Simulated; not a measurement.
# AlN (F-43m): V_Al-Bi_N, q = +1

How does the lattice of AlN (F-43m) respond to V_Al-Bi_N at charge +1, and which states lie at the filling edge? The model is a cell of 54 host atoms with 1 site emptied and Bi put on another atom's site.

Program: an electronic-structure code. Level of theory: plane-wave PAW DFT, r2SCAN; relaxation and single points of a defect supercell at fixed charge in a uniform background. Results are calculated unless marked as measured.

## 1. The structure

The cell holds 53 atoms: 26 Al, 26 N and 1 Bi. Cell: a = 9.269 Å, b = 9.269 Å, c = 9.269 Å, α = 60.0°, β = 60.0°, γ = 60.0°. It derives from AlN (space group F-43m). Nearest the centre at fractional (0.375, 0.542, 0.708): Bi30 at 0.95 Å, Al29 at 2.38 Å, N34 at 2.38 Å, Al46 at 2.38 Å, Al25 at 2.38 Å, N18 at 2.38 Å, N35 at 2.38 Å, N28 at 3.23 Å. The cell carries charge +1.

Structure file:

```xyz
53
Lattice="0.0000 6.5542 6.5542 6.5542 0.0000 6.5542 6.5542 6.5542 0.0000" Properties=species:S:1:pos:R:3 pbc="T T T"
Al    0.0000    0.0000    0.0000
N     1.0924    1.0924    1.0924
Al    2.1847    2.1847    0.0000
N     3.2771    3.2771    1.0924
Al    4.3695    4.3695    0.0000
N     5.4618    5.4618    1.0924
Al    2.1847    0.0000    2.1847
N     3.2771    1.0924    3.2771
Al    4.3695    2.1847    2.1847
N     5.4618    3.2771    3.2771
Al    6.5542    4.3695    2.1847
N     7.6466    5.4618    3.2771
Al    4.3695    0.0000    4.3695
N     5.4618    1.0924    5.4618
Al    6.5542    2.1847    4.3695
N     7.6466    3.2771    5.4618
Al    8.7389    4.3695    4.3695
N     9.8313    5.4618    5.4618
Al    0.0000    2.1847    2.1847
N     1.0924    3.2771    3.2771
Al    2.1847    4.3695    2.1847
N     3.2771    5.4618    3.2771
Al    4.3695    6.5542    2.1847
N     5.4618    7.6466    3.2771
Al    2.1847    2.1847    4.3695
N     3.2771    3.2771    5.4618
Al    4.3695    4.3695    4.3695
N     5.4618    5.4618    5.4618
Al    6.5542    6.5542    4.3695
Bi    7.6466    7.6466    5.4618
Al    4.3695    2.1847    6.5542
N     5.4618    3.2771    7.6466
Al    6.5542    4.3695    6.5542
N     7.6466    5.4618    7.6466
N     9.8313    7.6466    7.6466
Al    0.0000    4.3695    4.3695
N     1.0924    5.4618    5.4618
Al    2.1847    6.5542    4.3695
N     3.2771    7.6466    5.4618
Al    4.3695    8.7389    4.3695
N     5.4618    9.8313    5.4618
Al    2.1847    4.3695    6.5542
N     3.2771    5.4618    7.6466
Al    4.3695    6.5542    6.5542
N     5.4618    7.6466    7.6466
Al    6.5542    8.7389    6.5542
N     7.6466    9.8313    7.6466
Al    4.3695    4.3695    8.7389
N     5.4618    5.4618    9.8313
Al    6.5542    6.5542    8.7389
N     7.6466    7.6466    9.8313
Al    8.7389    8.7389    8.7389
N     9.8313    9.8313    9.8313
```

The host's dielectric constants go in as inputs: 4.64 for the electrons alone, 8.51 with the ions, computed on the host (DFPT, PBEsol, on the r2SCAN cell), and a cell off the functional's own equilibrium shifts the ionic part.

The cell's shortest repeat is 9.3 Å.

The total moment is held at 2 μB.

## 2. Relaxation, r2SCAN

Each atom starts 0.05 Å or so off its site in a random direction: a symmetric start keeps its symmetry, and would miss off-centre moves and Jahn–Teller distortions. Forces are taken at one point at (¼, ¼, ¼). The cell holds 1 electron fewer than the neutral one, with a uniform background that keeps it neutral on the whole. The moment is locked at 2 μB to get this spin state; other moments, where tried, are runs of their own.

qp1_M2.relax/input.yaml

```yaml
crystal:
  lattice:
    - [0.0, 2.18472995, 2.18472995]
    - [2.18472995, 0.0, 2.18472995]
    - [2.18472995, 2.18472995, 0.0]
  atoms:
    - { symbol: Al, position: [0.0, 0.0, 0.0] }
    - { symbol: "N", position: [0.25, 0.25, 0.25] }
  supercell: [3, 3, 3]
  defects: [{ vacancy: 34 }, { substitution: { at: 29, symbol: Bi } }]
total_charge: 1
basis:
  ecutwfc: 500
  xc_grid: 2
hamiltonian:
  xc: r2scan
  pseudopotentials: { kind: paw, paw: { folder: soft_1 } }
kpoints:
  mp_grid: { grid: [1, 1, 1], shift: [0.25, 0.25, 0.25] }
magnetization:
  spin_polarized: true
  initial_magnetization: 2
  spin_locking: { lock_magnetization: hard }
scf:
  occupations: { method: fixed }
  max_iter: 80
output:
  forces: true
  charged_corrections:
    epsilon: 4.64
    static_epsilon: 8.51
    defect_position: [0.375, 0.541667, 0.708333]
relax:
  f_tol: 0.02
  max_steps: 80
  random_displacement: { amplitude: 0.05, seed: 6376 }
checkpoint:
  write: "../qp1_M2.relax.run"
  compress: false
  write_wavefunctions: true
  write_every: 100000
```

Command:

```bash
dft run input.yaml --threads 4 --pin off --max-ram 7536MiB --backend cpu --events-out ev --progress --plain --runs-dir out
```

Numbers of over 12 decimals in the logs are rounded to 6 here.

Log:

```text
[... repeated set-up lines and file paths are left out, and long positions are rounded to six places ...]
Warning: This run holds its total moment fixed (magnetization.spin_locking.lock_magnetization: hard) and mixes its density by anderson or broyden (scf.mixing.algorithm, typed or taken by auto). [...]
Engine: dft, aarch64-unknown-linux-gnu
Pseudopotentials: kind: paw
Pseudopotential: Al, paw, valence charge 3, recommended cutoff 500 eV (meta_gga), soft_1/Al.paw
Pseudopotential: N, paw, valence charge 5, recommended cutoff 500 eV (meta_gga), soft_1/N.paw
Pseudopotential: Bi, paw, valence charge 15, recommended cutoff 500 eV (meta_gga), soft_1/Bi.paw
Functional definition: r2SCAN
  parameter k0 = 0.174
  parameter k1 = 0.065
  parameter a1 = 4.9479
  exchange = r2scan_x(k0 = k0, k1 = k1, a1 = a1)
  correlation = r2scan_c
Crystal: 53 atoms, lattice volume = 563.102 Å³
Basis set: ecut = 500 eV, 14331 PW (Γ), exchange–correlation on 144×144×144 points (8 copies of the dense FFT grid, shifted against one another)
Bands: 165, of which v1, the nominal top of the filled ones, is band 111 counted from 1 (110 counted from 0)
Symmetry: 1 space group operations
k-points: 1
Non-local potential: Al, projectors of the file, l = 0: 2, l = 1: 2, l = 2: 1
Non-local potential: N, projectors of the file, l = 0: 2, l = 1: 2, l = 2: 1
Non-local potential: Bi, projectors of the file, l = 0: 2, l = 1: 2, l = 2: 2, l = 3: 1
PAW form: soft (Blöchl's): semilocal exchange-correlation on the pseudo side does not see the compensation charge
PAW frozen core: Al, regenerated for the run's functional (the file was generated under x = pbe(κ = 0.804, μ = 0.219515), c = pbe(β = 0.066725))
PAW frozen core: N, regenerated for the run's functional (the file was generated under x = pbe(κ = 0.804, μ = 0.219515), c = pbe(β = 0.066725))
PAW frozen core: Bi, regenerated for the run's functional (the file was generated under x = pbe(κ = 0.804, μ = 0.219515), c = pbe(β = 0.066725))
PAW one-centre angular grid: Al, 302 points (default); XC on 160 Gauss nodes
PAW one-centre angular grid: N, 302 points (default); XC on 160 Gauss nodes
PAW one-centre angular grid: Bi, 590 points (default); XC on 160 Gauss nodes
Initial density: superposition of atomic densities (chi_scale 0.1, normalization cell, long waves kept (reshape's long-wave potential 0.23 eV rms))
Starting moments: Σ|m| = 2 μB on 53 of 53 sites
Initial wavefunctions: pseudopotential atomic-orbital guess
Functional: x = r2scan, c = r2scan; τ floored in thin density (d = 2e-4 eV/Å³)
SCF iter   1: F=—  HF=-36559.114542 eV  |F-HF|=—  |Δ(HF+E_count)|=         —  Δρ=6.93e-2 (↑6.78e-2 ↓6.93e-2)  dr2=1.26e2  dr2_τ=3.55e0  dr2_m=6.81e-1  M=2.000 μB ∫|m|=2.022 μB  β_m=1.20  ethr=3.10e-3  ⟨swp⟩=5.0  Hψ=1084  notcnv=0  defer=102
preconditioner: auto → Resta (q_TF=auto, 2.336 Å⁻¹)  ε∞=3.3  [insulator: Δε(μ)=0.829 eV  Ē_g=14.908 eV  n_scr=112 (ndim 8)  ℏωp=22.8 eV  f_vac=0.000  ε∞_Penn≈3.3]
spin=Collinear: Resta preconditioning applied to the charge; magnetization (m = ρ↑ − ρ↓) channel mixes plain (no charge-response kernel on spin).
SCF iter   2: F=—  HF=-36535.158697 eV  |F-HF|=—  |Δ(HF+E_count)|=    2.40e1  Δρ=3.59e-2 (↑3.56e-2 ↓3.59e-2)  dr2=3.55e1  dr2_τ=2.85e-1  dr2_m=3.51e-2  M=2.000 μB ∫|m|=2.409 μB  β_m=1.20  ethr=3.10e-3  ⟨swp⟩=3.0  Hψ=573  notcnv=0  defer=101  κ⁻¹=1.0e0(r=1)
SCF iter   3: F=—  HF=-36531.090732 eV  |F-HF|=—  |Δ(HF+E_count)|=    4.07e0  Δρ=1.83e-2 (↑1.83e-2 ↓1.78e-2)  dr2=4.95e0  dr2_τ=5.37e-2  dr2_m=1.32e-2  M=2.000 μB ∫|m|=2.701 μB  β_m=1.20  ethr=3.10e-3  ⟨swp⟩=3.0  Hψ=520  notcnv=0  defer=101  κ⁻¹=7.0e-2(r=2)
SCF iter   4: F=—  HF=-36531.584561 eV  |F-HF|=—  |Δ(HF+E_count)|=   4.94e-1  Δρ=1.17e-2 (↑1.16e-2 ↓1.17e-2)  dr2=1.62e0  dr2_τ=2.22e-2  dr2_m=3.78e-3  M=2.000 μB ∫|m|=2.632 μB  β_m=1.20  ethr=2.23e-3  ⟨swp⟩=2.0  Hψ=352  notcnv=0  defer=102  κ⁻¹=8.8e-3(r=3)
SCF iter   5: F=—  HF=-36531.740641 eV  |F-HF|=—  |Δ(HF+E_count)|=   1.56e-1  Δρ=3.09e-3 (↑3.05e-3 ↓3.09e-3)  dr2=1.49e-1  dr2_τ=2.15e-3  dr2_m=1.45e-3  M=2.000 μB ∫|m|=2.521 μB  β_m=1.20  ethr=7.32e-4  ⟨swp⟩=2.5  Hψ=433  notcnv=0  defer=101  κ⁻¹=9.0e-4(r=4)
SCF iter   6: F=—  HF=-36531.760910 eV  |F-HF|=—  |Δ(HF+E_count)|=   2.03e-2  Δρ=1.44e-3 (↑1.44e-3 ↓1.41e-3)  dr2=2.71e-2  dr2_τ=4.81e-4  dr2_m=1.43e-3  M=2.000 μB ∫|m|=2.533 μB  β_m=1.20  ethr=6.72e-5  ⟨swp⟩=2.5  Hψ=318  notcnv=0  defer=104  κ⁻¹=4.2e-4(r=5)
SCF iter   7: F=—  HF=-36531.768451 eV  |F-HF|=—  |Δ(HF+E_count)|=   7.54e-3  Δρ=7.34e-4 (↑7.10e-4 ↓7.34e-4)  dr2=7.09e-3  dr2_τ=1.28e-4  dr2_m=1.23e-4  M=2.000 μB ∫|m|=2.541 μB  β_m=1.20  ethr=1.22e-5  ⟨swp⟩=2.0  Hψ=421  notcnv=0  defer=104  κ⁻¹=1.2e-4(r=6)
SCF iter   8: F=—  HF=-36531.770078 eV  |F-HF|=—  |Δ(HF+E_count)|=   1.63e-3  Δρ=3.77e-4 (↑3.28e-4 ↓3.77e-4)  dr2=1.60e-3  dr2_τ=2.70e-5  dr2_m=3.52e-5  M=2.000 μB ∫|m|=2.546 μB  β_m=1.20  ethr=3.19e-6  ⟨swp⟩=2.0  Hψ=520  notcnv=0  defer=104  κ⁻¹=1.1e-5(r=7)
SCF iter   9: F=—  HF=-36531.770391 eV  |F-HF|=—  |Δ(HF+E_count)|=   3.13e-4  Δρ=1.97e-4 (↑1.87e-4 ↓1.97e-4)  dr2=4.83e-4  dr2_τ=6.08e-6  dr2_m=4.87e-6  M=2.000 μB ∫|m|=2.545 μB  β_m=1.20  ethr=7.21e-7  ⟨swp⟩=2.0  Hψ=395  notcnv=0  defer=104  κ⁻¹=3.7e-6(r=8)
SCF iter  10: F=—  HF=-36531.770569 eV  |F-HF|=—  |Δ(HF+E_count)|=   1.78e-4  Δρ=8.30e-5 (↑4.96e-5 ↓8.30e-5)  dr2=1.22e-4  dr2_τ=1.38e-6  dr2_m=6.17e-6  M=2.000 μB ∫|m|=2.543 μB  β_m=1.20  ethr=2.18e-7  ⟨swp⟩=2.0  Hψ=434  notcnv=0  defer=104  κ⁻¹=1.2e-6(r=8)
SCF iter  11: F=—  HF=-36531.770568 eV  |F-HF|=—  |Δ(HF+E_count)|=   6.46e-7  Δρ=3.40e-5 (↑2.62e-5 ↓3.40e-5)  dr2=1.39e-5  dr2_τ=2.06e-7  dr2_m=4.88e-7  M=2.000 μB ∫|m|=2.542 μB  β_m=1.20  ethr=5.49e-8  ⟨swp⟩=2.0  Hψ=508  notcnv=0  defer=104  κ⁻¹=2.4e-6(r=8)
SCF iter  12: F=-36531.770567 eV  HF=-36531.770567 eV  |F-HF|=7.91e-7  |Δ(HF+E_count)|=   9.20e-7  Δρ=1.40e-5 (↑1.40e-5 ↓1.37e-5)  dr2=2.92e-6  dr2_τ=5.77e-8  dr2_m=5.42e-8  M=2.000 μB ∫|m|=2.542 μB  ethr=4.50e-9  ⟨swp⟩=4.0  Hψ=824  notcnv=0
SCF 1 converged in 12 iterations: F = -36531.770567 eV  dr2 = 2.92e-6
  greatest PAW one-centre occupation: 0.988 electrons in one spin orbital (limit 2), on the Bi atom at site 29 (counted from 0), in its partial waves of l = 2
relax step   1: F+E_penalty+E_count = -36531.77056667 eV  Δ(F+E_penalty+E_count) = +0.000e0 eV  max|allowed force component| = 1.651e1 eV/Å  Δτ_max = 0.0000 Å  (12 SCF iters, dr2 threshold 1.00e-5 eV, accepted)
[... the SCF cycles and remarks between the steps are left out from here to the last step ...]
[...]
SCF iter   1: F=—  HF=-36552.274286 eV  |F-HF|=—  |Δ(HF+E_count)|=         —  Δρ=9.93e-5 (↑9.61e-5 ↓9.93e-5)  dr2=1.78e-4  dr2_τ=1.82e-4  dr2_m=5.38e-6  M=2.000 μB ∫|m|=2.220 μB  β_m=1.20  ethr=8.39e-7  ⟨swp⟩=5.0  Hψ=662  notcnv=0  defer=104
SCF iter   2: F=—  HF=-36552.274661 eV  |F-HF|=—  |Δ(HF+E_count)|=   3.75e-4  Δρ=6.33e-5 (↑6.15e-5 ↓6.33e-5)  dr2=7.24e-5  dr2_τ=3.59e-7  dr2_m=4.37e-7  M=2.000 μB ∫|m|=2.220 μB  β_m=1.20  ethr=8.00e-8  ⟨swp⟩=2.0  Hψ=570  notcnv=0  defer=101  κ⁻¹=1.0e0(r=1)
SCF iter   3: F=—  HF=-36552.274419 eV  |F-HF|=—  |Δ(HF+E_count)|=   2.42e-4  Δρ=3.82e-5 (↑3.79e-5 ↓3.82e-5)  dr2=2.67e-5  dr2_τ=1.41e-7  dr2_m=2.75e-8  M=2.000 μB ∫|m|=2.220 μB  β_m=1.20  ethr=3.26e-8  ⟨swp⟩=2.0  Hψ=419  notcnv=0  defer=97  κ⁻¹=5.8e-2(r=2)
SCF iter   4: F=—  HF=-36552.274417 eV  |F-HF|=—  |Δ(HF+E_count)|=   1.67e-6  Δρ=1.41e-5 (↑1.39e-5 ↓1.41e-5)  dr2=3.83e-6  dr2_τ=2.73e-8  dr2_m=2.39e-8  M=2.000 μB ∫|m|=2.220 μB  β_m=1.20  ethr=1.20e-8  ⟨swp⟩=2.0  Hψ=453  notcnv=0  defer=97  κ⁻¹=4.9e-3(r=3)
SCF iter   5: F=—  HF=-36552.274418 eV  |F-HF|=—  |Δ(HF+E_count)|=   7.62e-7  Δρ=5.73e-6 (↑5.67e-6 ↓5.73e-6)  dr2=5.50e-7  dr2_τ=3.56e-9  dr2_m=1.05e-8  M=2.000 μB ∫|m|=2.220 μB  β_m=1.20  ethr=1.73e-9  ⟨swp⟩=2.0  Hψ=391  notcnv=0  defer=97  κ⁻¹=1.3e-3(r=4)
SCF iter   6: F=—  HF=-36552.274418 eV  |F-HF|=—  |Δ(HF+E_count)|=   1.60e-7  Δρ=3.25e-6 (↑3.06e-6 ↓3.25e-6)  dr2=1.64e-7  dr2_τ=1.12e-9  dr2_m=1.25e-9  M=2.000 μB ∫|m|=2.220 μB  β_m=1.20  ethr=2.48e-10  ⟨swp⟩=2.0  Hψ=453  notcnv=0  defer=97  κ⁻¹=3.5e-4(r=5)
SCF iter   7: F=-36552.274418 eV  HF=-36552.274418 eV  |F-HF|=1.01e-8  |Δ(HF+E_count)|=   3.61e-8  Δρ=1.19e-6 (↑1.16e-6 ↓1.19e-6)  dr2=2.12e-8  dr2_τ=1.92e-10  dr2_m=4.42e-10  M=2.000 μB ∫|m|=2.220 μB  ethr=4.50e-11  ⟨swp⟩=4.0  Hψ=864  notcnv=0
SCF 38 converged in 7 iterations: F = -36552.274418 eV  dr2 = 2.12e-8
relax step  38: F+E_penalty+E_count = -36552.27441803 eV  Δ(F+E_penalty+E_count) = -2.061e-4 eV  max|allowed force component| = 1.127e-2 eV/Å  Δτ_max = 0.0024 Å  (7 SCF iters, accepted)
NSCF: frozen V_eff on 1 k-points
the band table was solved once a step of the walk had ended and its energy, with any forces and stress, was formed, with the checks that follow a solve (1903 applications of the Hamiltonian). They found nothing against the state; [...]
iter 1 solved again at ethr=9.59e-12 eV; its pass at ethr=3.10e-3 eV (dr2=2.13e-8 eV) is discarded
SCF iter   1: F=—  HF=-36552.274418 eV  |F-HF|=—  |Δ(HF+E_count)|=         —  Δρ=1.19e-6 (↑1.16e-6 ↓1.19e-6)  dr2=2.12e-8  dr2_τ=1.92e-10  dr2_m=4.42e-10  M=2.000 μB ∫|m|=2.220 μB  β_m=1.20  ethr=9.59e-12  ⟨swp⟩=1.0  Hψ=918  notcnv=0
SCF iter   2: F=-36552.274418 eV  HF=-36552.274418 eV  |F-HF|=6.37e-9  |Δ(HF+E_count)|=   7.26e-9  Δρ=8.49e-7 (↑8.41e-7 ↓8.49e-7)  dr2=1.17e-8  dr2_τ=8.43e-11  dr2_m=4.53e-11  M=2.000 μB ∫|m|=2.220 μB  ethr=9.56e-12  ⟨swp⟩=3.0  Hψ=684  notcnv=0
SCF 39 converged in 2 iterations: F = -36552.274418 eV  dr2 = 1.17e-8
NSCF: frozen V_eff on 1 k-points
the band table was solved once a step of the walk had ended and its energy, with any forces and stress, was formed, with the checks that follow a solve (1284 applications of the Hamiltonian). They found nothing against the state; [...]
SCF converged after 2 iterations
Stability not checked: this state was not tested for a lower state beside it, because the mixer in use, unlike msr1, does not test its closes by its own steps (another_mixer; see scf.mixing.algorithm and scf.lower_state_search)
Magnetization: 2.0000 μB (112.0000 up, 110.0000 down)
Absolute magnetization: 2.2293 μB (∫|ρ↑−ρ↓|, with the PAW one-centre terms)
Spin contamination: 0.0148 ħ² per cell (⟨S²⟩ above its minimum at these occupations)
Per-site moments (μB) at R_I (Å): [(7.788032148061481e-5, 0.780083), (0.000788466, 0.776435), (0.000448062, 0.779134), [... 50 left out ...]
Free energy (F): -36552.274418 eV
Harris-Foulkes:  -36552.274418 eV  (|F-HF|=6.37e-9)
Internal energy: -36552.274418 eV  (E = F + TS)
E sigma→0 (E₀):  -36552.274418 eV
Fermi energy:    9.850208 (↑ 9.850208, ↓ 7.052590) eV
--- Per-component energies (eV) ---
  E_band       = 242.385211
  E_kinetic    = 4360.125391
  E_local      = -6978.145372  (includes V_loc(G=0)·N_el)
  E_nonlocal   = 1544.326041
  E_hartree    = 2642.936351
  E_xc         = -2637.201111
  E_vxc        = -3195.794707  (∫ρ·V_xc dr)
  E_paw        = -26420.079740  (= ΣΔE_a)
  E_vpaw       = -945.897155  (= ΣTr[D̂ρ^β])
  E_aug_tail   = -0.000020  (compensation charges beyond the density's cutoff)
  E_vtau       = 171.898294  (kinetic-family band-sum trace: ∫τ·v_τ [+ j·A + Jᵃ·Aᵃ] dr)
  E_ewald      = -9062.779825
  E_core_change = -1.456134  (= ΣΔE_core)
  E_smearing   = -0.000000  (= −TS)
  E_closure    = 0.000000  (closes the sum)
  E_deformation_potential = 17.474704  (in the stress; not in F)
  Σ components = -36552.274418   (vs F -36552.274418, Δ=0.00e0)
--- Forces (eV/Å), atoms counted from 1 ---
  atom   1  Al     0.00179291    -0.00154256    -0.00003198
  atom   2  N      0.00067898    -0.00150482     0.00047414
  [... 10 atoms left out ...]
  atom  13  Al     0.00329590    -0.00198641    -0.00141259
  [... 4 atoms left out ...]
  atom  18  N      0.00732436    -0.01191349    -0.00527533
  [... 6 atoms left out ...]
  atom  25  Al     0.00571110     0.00013929    -0.00140601
  [... 3 atoms left out ...]
  atom  29  Al    -0.00126595     0.00333641     0.00603114
  atom  30  Bi     0.00003496     0.00189175    -0.00482461
  atom  31  Al    -0.00025865     0.00143146    -0.00045503
  [... 2 atoms left out ...]
  atom  34  N      0.00536720     0.01042465    -0.00461910
  atom  35  N     -0.00380722    -0.00266399     0.00310500
  [... 10 atoms left out ...]
  atom  46  Al    -0.00332524    -0.00727842    -0.00127870
  [... 5 atoms left out ...]
  atom  52  Al    -0.00174395     0.00060509    -0.00001012
  [... 1 atom left out ...]
  max |Σ_I F_I| component: 3.44e-2 eV/Å
--- Charged-cell corrections in eV (Makov–Payne, q = +1.000 e, ε = 8.510) ---
  F (periodic)     = -36552.274418  (uncorrected; the corrections below are reported, never added to it)
  E_corr1          = +0.295917  (monopole, q²α_M/2εL)
  F Makov-Payne    = -36551.978501  (F + E_corr1; no measured alignment; for a localised charge, not one spread in a band: unchecked)
  no potential alignment in this run, which stands beside a crystal: run the host's input off dft write-host-input, and read the two finished runs by dft place-levels (neither reads a slab, a wire or a sheet, whose cell leaves a vacuum)
--- Band table (eV) ---
  k-point 0 ↑: bands = ["-14.9088", "-14.8198", "-14.7303", "-14.7186", [... 157 left out ...] "18.5955", "18.7441", "18.7745", "18.9415"]
  k-point 0 ↓: bands = ["-14.8306", "-14.7199", "-14.6157", "-14.6078", [... 157 left out ...] "18.6584", "18.8062", "18.8178", "19.0092"]
--- Relaxed structure (38 steps of the walk, 30 accepted, 0 SCFs on fresh bases) ---
  F+E_penalty+E_count = -36552.27441803 eV   max|allowed force component| = 1.127e-2 eV/Å
  atoms:
    - { symbol: Al, position: [0.001338, -0.004523, 0.001614] }
    - { symbol: N, position: [0.084984, 0.078996, 0.084862] }
    [... 10 atoms left out ...]
    - { symbol: Al, position: [-0.002955, 0.662998, 0.007692] }
    [... 4 atoms left out ...]
    - { symbol: N, position: [0.060496, 0.751645, 0.762534] }
    [... 6 atoms left out ...]
    - { symbol: Al, position: [0.334509, 0.319179, 0.019104] }
    [... 3 atoms left out ...]
    - { symbol: Al, position: [0.324806, 0.326903, 0.658443] }
    - { symbol: Bi, position: [0.347500, 0.612368, 0.678904] }
    - { symbol: Al, position: [0.334518, 0.665160, 0.003857] }
    [... 2 atoms left out ...]
    - { symbol: N, position: [0.429617, 0.752238, 0.391959] }
    - { symbol: N, position: [0.425695, 0.757805, 0.759214] }
    [... 10 atoms left out ...]
    - { symbol: Al, position: [0.686349, 0.319284, 0.667800] }
    [... 5 atoms left out ...]
    - { symbol: Al, position: [0.670561, 0.665198, 0.667916] }
    [... 1 atom left out ...]
```

It took 11 min on 4 threads of Arm Neoverse V1, shared host; peak memory 1.9 GiB; 43 min of CPU time.

Step by step (22 of 38):

| step | energy less that of the first step (eV) | largest force component (eV/Å) |
| --- | --- | --- |
| 1 | 0.0000 | 16.5082 |
| 3 | -15.5321 | 5.3576 |
| 5 | -19.2514 | 2.4452 |
| 6 | -19.9272 | 1.3635 |
| 8 | -20.2042 | 1.1850 |
| 10 | -20.3014 | 0.3379 |
| 12 | -20.3401 | 0.3466 |
| 13 | -20.3498 | 0.1444 |
| 15 | -20.3362 | 0.3547 |
| 17 | -20.3557 | 0.0129 |
| 19 | -20.3559 | 0.0127 |
| 20 | -20.3583 | 0.1091 |
| 22 | -20.3615 | 0.0943 |
| 24 | -20.1856 | 0.8797 |
| 26 | -20.3799 | 0.2868 |
| 27 | -20.3286 | 0.9976 |
| 29 | -20.4364 | 0.3822 |
| 31 | -20.4794 | 0.2312 |
| 33 | -20.5004 | 0.0874 |
| 34 | -20.4295 | 0.4260 |
| 36 | -20.5036 | 0.0268 |
| 38 | -20.5039 | 0.0113 |

Relaxation steps 8, 15, 21, 24, 27, 32, 34, 37 were tried and not accepted.

The atoms that moved most (Å, from the sites as typed, ahead of the random displacement, the mean shift of all atoms taken out):

| atom | dx | dy | dz | length |
| --- | --- | --- | --- | --- |
| Bi30 | 0.819 | -0.919 | 0.830 | 1.485 |
| N35 | 0.114 | 0.120 | 0.111 | 0.199 |
| N34 | -0.145 | -0.077 | 0.101 | 0.192 |
| N18 | 0.095 | -0.067 | -0.138 | 0.180 |
| Al29 | -0.094 | -0.109 | -0.097 | 0.174 |
| Al46 | -0.082 | 0.137 | 0.038 | 0.164 |
| Al25 | 0.035 | 0.133 | -0.084 | 0.161 |
| Al33 | -0.054 | -0.020 | -0.023 | 0.062 |

The largest force component ends at 0.0113 eV/Å, within the tolerance of 0.02 eV/Å. The energy fell by 20.50 eV, counted from the randomly displaced start.

The atoms nearest to the centre after the run:

| atom | distance (Å) |
| --- | --- |
| Bi30 | 0.541 |
| N18 | 2.525 |
| Al25 | 2.538 |
| N34 | 2.539 |
| Al29 | 2.541 |
| Al46 | 2.542 |
| N35 | 2.562 |
| N45 | 3.220 |
| N8 | 3.221 |
| N26 | 3.248 |
| N47 | 3.251 |
| Al31 | 3.261 |
| Al52 | 3.262 |
| Al17 | 3.269 |
| Al13 | 3.271 |
| Al33 | 3.274 |

(Part 1 of 2 ends here.)

[Logs are printed without paths, hosts, clocks, repeated set-up lines and the standing remarks that a program may print on its own settings, such as how far it seeks lower states.]

[Hosts, paths, dates, database ids (printed as entryN), source tags and the programs' standing remarks are cut or masked in the printed files.]

[A defect's name tells the site on which it was built; relaxed atoms can leave that site.]

[For some hosts the program warned that the k-mesh of the response run may be too coarse for force constants and the static dielectric constant; such warnings are not shown here.]
